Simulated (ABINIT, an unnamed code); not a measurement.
# How the form of the self-energy moves the gap of InP (F-43m), part 2 of 2

Aim: compare treatments of exchange, screening and correlation for the gap of InP (F-43m).

ABINIT 10.8.3.22 (patched build); PBE and many-body steps on it, plane waves. Known limits of the many-body steps: not at the basis limit; exchange with frozen shells missing; mesh may overstate the screening; no spin-orbit coupling; coarse k mesh.

So far. Step 5 (G0W0, Engel-Farid plasmon pole): Against G0W0 in ABINIT (4×4×4 mesh, 42 bands, screening to 114.3 eV, Godby-Needs plasmon pole), the gap moves by −0.057 eV. Step 6 (G0W0, Hybertsen-Louie plasmon pole): Against G0W0 in ABINIT (4×4×4 mesh, 42 bands, screening to 114.3 eV, Godby-Needs plasmon pole), the gap moves by +0.004 eV.

The database entry behind the starting cell differs from later determinations by our own check (0.1 to 0.3 % short, probably kX units), so it need not match the best structure at ambient conditions.

### Step 7. One-shot COHSEX

This step: one-shot COHSEX on PBE, plane waves, norm-conserving pseudopotentials.

run.abi reads:

```
acell 3*1.0 Angstrom
rprim 
  -0.000000000000 2.930500000000 2.930500000000
  2.930500000000 -0.000000000000 2.930500000000
  2.930500000000 2.930500000000 -0.000000000000
ntypat 2
znucl 49 15
natom 2
typat 1 2
xred 
  0.000000000000 0.000000000000 0.000000000000
  0.250000000000 0.250000000000 0.250000000000
pp_dirpath "pseudos"
pseudos "In.upf, P.upf"
ecut 31
ngkpt 4 4 4
nshiftk 1
shiftk 0 0 0
kptopt 1
chksymbreak 0
istwfk *1
occopt 1
irdwfk 1
optdriver 4
nband 42
gwcalctyp 7
ecutsigx 31
symsigma 1
nkptgw 1
kptgw 
  0.0000000000 0.0000000000 0.0000000000
bdgw 
  7 13
ecuteps 4.2
irdscr 1
indata_prefix "in"
outdata_prefix "out"
tmpdata_prefix "tmp"
```

Launch:

```sh
abinit run.abi > log
```

Numbers of over 12 decimals in the logs are rounded to 6 here.

Output:

```text
.Version 10.8.3.22 of ABINIT. v10.8.2 released Aug 2026.

 Symmetries : space group F-4 3 m (#216); Bravais cF (face-center cubic)
[... echo of the input left out ...]
== DATASET  1 ==================================================================
-   mpi_nproc: 1, omp_nthreads: -1 (-1 if OMP is not activated)

--- !DatasetInfo
iteration_state: {dtset: 1, }
dimensions: {natom: 2, nkpt: 8, mband: 42, nsppol: 1, nspinor: 1, nspden: 1, mpw: 2826, }
cutoff_energies: {ecut:  31.0, pawecutdg:  -1.0, }
[...]
11   8.562 -10.216  -6.368  -5.100   1.000   0.000 -11.468  -1.252   7.309
       12   8.562 -10.216  -6.368  -5.100   1.000   0.000 -11.468  -1.252   7.309
       13   8.562 -10.216  -6.368  -5.100   1.000   0.000 -11.468  -1.252   7.309

== END DATASET(S) ==============================================================
================================================================================

 -outvars: echo values of variables after computation  --------
           etotal      0.0000000000E+00
            nband          42
             nkpt           8
          spgroup         216
 [... the other variables as echoed above ...]

 Calculation completed.
```

This step gave:

* quasiparticle gap on the points computed: 1.327 eV
* starting gap on the mesh: 0.7094 eV
* k of the valence top: 0, 0, 0
* k of the conduction bottom: 0, 0, 0
* least direct quasiparticle gap on the computed points: 1.327 eV

Against G0W0 in ABINIT (4×4×4 mesh, 42 bands, screening to 114.3 eV, Godby-Needs plasmon pole), the gap moves by +0.306 eV.

### Step 8. One-shot Hartree-Fock

This step: one-shot Hartree-Fock on PBE, plane waves, norm-conserving pseudopotentials.

Edit run.abi of step 7 so:

```diff
@@ -24,4 +24,4 @@
 optdriver 4
-nband 42
-gwcalctyp 7
+nband 13
+gwcalctyp 5
 ecutsigx 31
@@ -33,4 +33,4 @@
   7 13
-ecuteps 4.2
-irdscr 1
+ixc_sigma 40
+fftgw 31
 indata_prefix "in"
```

Launch:

```sh
abinit run.abi > log
```

Output:

```text
.Version 10.8.3.22 of ABINIT. v10.8.2 released Aug 2026.

 Symmetries : space group F-4 3 m (#216); Bravais cF (face-center cubic)
[... echo of the input left out ...]
== DATASET  1 ==================================================================
-   mpi_nproc: 1, omp_nthreads: -1 (-1 if OMP is not activated)

--- !DatasetInfo
iteration_state: {dtset: 1, }
dimensions: {natom: 2, nkpt: 8, mband: 13, nsppol: 1, nspinor: 1, nspden: 1, mpw: 2826, }
cutoff_energies: {ecut:  31.0, pawecutdg:  -1.0, }
[...]
11   8.562 -10.216  -6.368   0.000   1.000   0.000  -6.368   3.848  12.410
       12   8.562 -10.216  -6.368   0.000   1.000   0.000  -6.368   3.848  12.410
       13   8.562 -10.216  -6.368   0.000   1.000   0.000  -6.368   3.848  12.410

== END DATASET(S) ==============================================================
================================================================================

 -outvars: echo values of variables after computation  --------
           etotal      0.0000000000E+00
            nband          13
             nkpt           8
          spgroup         216
 [... the other variables as echoed above ...]

 Calculation completed.
```

Hardware: 1 MPI rank.

This step gave:

```
quasiparticle gap on the points computed              : 6.178 eV
starting gap on the mesh                              : 0.7094 eV
k of the valence top                                  : 0, 0, 0
k of the conduction bottom                            : 0, 0, 0
least direct quasiparticle gap on the computed points : 6.178 eV
```

Against G0W0 in ABINIT (4×4×4 mesh, 42 bands, screening to 114.3 eV, Godby-Needs plasmon pole), the gap moves by +5.157 eV.

### Step 9. Side by side

```tsv
run	mesh	bands	screening cutoff (eV)	DFT gap (eV)	gap on the mesh (eV)	direct (eV)	ε∞ used
G0W0, Godby-Needs plasmon pole	4×4×4	42	114.3	0.709	1.021	1.021	42.98
G0W0, Engel-Farid plasmon pole	4×4×4	42	114.3	0.709	0.964	0.964	42.98
G0W0, Hybertsen-Louie plasmon pole	4×4×4	42	114.3	0.709	1.025	1.025	42.98
one-shot COHSEX	4×4×4	42	114.3	0.709	1.327	1.327	42.98
one-shot Hartree-Fock	4×4×4	-	-	0.709	6.178	6.178	-
```

### Step 10. Outcome

| Property | Result |
| --- | --- |
| G0W0, Godby-Needs plasmon pole | 1.021 eV |
| G0W0, Engel-Farid plasmon pole | 0.964 eV |
| G0W0, Hybertsen-Louie plasmon pole | 1.025 eV |
| one-shot COHSEX | 1.327 eV |
| one-shot Hartree-Fock | 6.178 eV |
| known limits | not at the basis limit; exchange with frozen shells missing; mesh may overstate the screening; no spin-orbit coupling; coarse k mesh |

G0W0, Engel-Farid plasmon pole: −0.057 eV against G0W0, Godby-Needs plasmon pole. G0W0, Hybertsen-Louie plasmon pole: +0.004 eV against G0W0, Godby-Needs plasmon pole. One-shot COHSEX: +0.306 eV against G0W0, Godby-Needs plasmon pole. One-shot Hartree-Fock: +5.157 eV against G0W0, Godby-Needs plasmon pole. Bare exchange alone opens the gap to 6.18 eV; against G0W0, correlation takes back 5.16 eV. Static COHSEX lies above G0W0: it lacks the factor Z and overstates the Coulomb hole of the filled states. Bands and cutoff are finite, so the gap is not at the basis limit. The miss can reach some tenths of an eV and take either sign; the mesh is an error of its own. In the G0W0 runs levels were corrected at 1 k point alone, so a gap called «on the mesh» is the least over those, and an edge elsewhere would be missed. The 4×4×4 mesh is coarse for this cell, which bears on the long-range parts of exchange and screening. The norm-conserving file of at least one element keeps a d shell over frozen s and p shells of the same row. Exchange with those shells is missing from the self-energy, an error of 0.3 to 0.9 eV in cases checked, whose sign depends on which edge lies on those atoms. For the PBE start: The RPA ε∞ on this mesh reaches over 25; with a narrow direct gap a coarse mesh can overstate it, and the correction is then too small. The many-body steps are scalar-relativistic: spin-orbit coupling is not in them.

[Paths, hosts, dates, memory and timing lines, banners, echoed tables and standing remarks are left out of the program output.]

[Logs are printed without paths, hosts, clocks, repeated set-up lines and the standing remarks that a program may print on its own settings, such as how far it seeks lower states.]

[Runs of the session that timed out or met a known fault of the program may be left out.]

[Hosts, paths, dates, database ids (printed as entryN), source tags and the programs' standing remarks are cut or masked in the printed files.]

[G0W0 gaps are taken among the corrected bands and points alone; a level outside them can change the order at an edge.]

[Where the unnamed code stands beside ABINIT at settings called matched, ABINIT's density can come from a denser mesh and the files from another edition; pairs whose starting gaps differed by over 0.03 eV were left out, so agreement reads better than it is.]
